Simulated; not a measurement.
System: EuMg2, space group Fd-3m.

```xyz
6
Lattice="0.0000 4.4435 4.4435 4.4435 0.0000 4.4435 4.4435 4.4435 0.0000" Properties=species:S:1:pos:R:3 pbc="T T T"
Eu    0.0000    0.0000    0.0000
Eu    2.2218    2.2218    2.2218
Mg    5.5544    5.5544    5.5544
Mg    3.3326    3.3326    5.5544
Mg    3.3326    5.5544    3.3326
Mg    5.5544    3.3326    3.3326
```

Level of theory: LDA with U = 6 eV on Eu f; plane-wave spin-polarised DFT, collinear, default PAW files, self-consistent single point. Settings: cutoff 420 eV, 10×10×10 k-mesh, Fermi-Dirac occupations, smearing width 0.1 eV, initial order ferro ++, supercell matrix ([1, 0, 0], [0, 1, 0], [0, 0, 1]), start orbitals atoms, PAW set soft 2, starting moments 7 7 0 0 0 0 μB. The run is spin-polarised. Functional: LDA with U = 6 eV on Eu f. The cell is a computed entry of a database, at its computed volume; whether it is the phase that this substance takes at low temperature was not checked, so the results belong to this structure alone. The 4f shell is half filled, so it carries no orbital moment to first order.

**Question.** Predict the site moment.

By Hund's rule a half-filled 4f shell holds seven parallel spins, so Eu carries about 7 μB. The site moments add up to 14.22 μB, near the cell's 14.74 μB; the rest lies between the atoms. Symmetry leaves 2 kinds of site among the 6 atoms, and equivalent atoms carry values of equal size. Of the site moment by atom, the largest in size is 7.06 μB, on Eu1.

Site moment by atom:

| atom | site moment (μB) |
| --- | --- |
| Eu1 | 7.06 |
| Eu2 | 7.06 |
| Mg3 | 0.02 |
| Mg4 | 0.02 |
| Mg5 | 0.02 |
| Mg6 | 0.02 |

Measured cost: 35 s on 4 threads of Arm Neoverse V2, shared host (SCF, LDA+U, spin-polarised, EuMg2, 6 atoms, k-mesh 10×10×10, cutoff 420 eV).

[Logs and program files are shortened in this print: banners, set-up blocks, solver, clock and traceback lines can be left out without a mark of their own.]

[Logs are printed without paths, hosts, clocks, repeated set-up lines and the standing remarks that a program may print on its own settings, such as how far it seeks lower states.]

[Hosts, paths, dates, database ids (printed as entryN), source tags and the programs' standing remarks are cut or masked in the printed files.]

[Where a cell is said to come from a database of computed structures, the database is the Materials Project.]
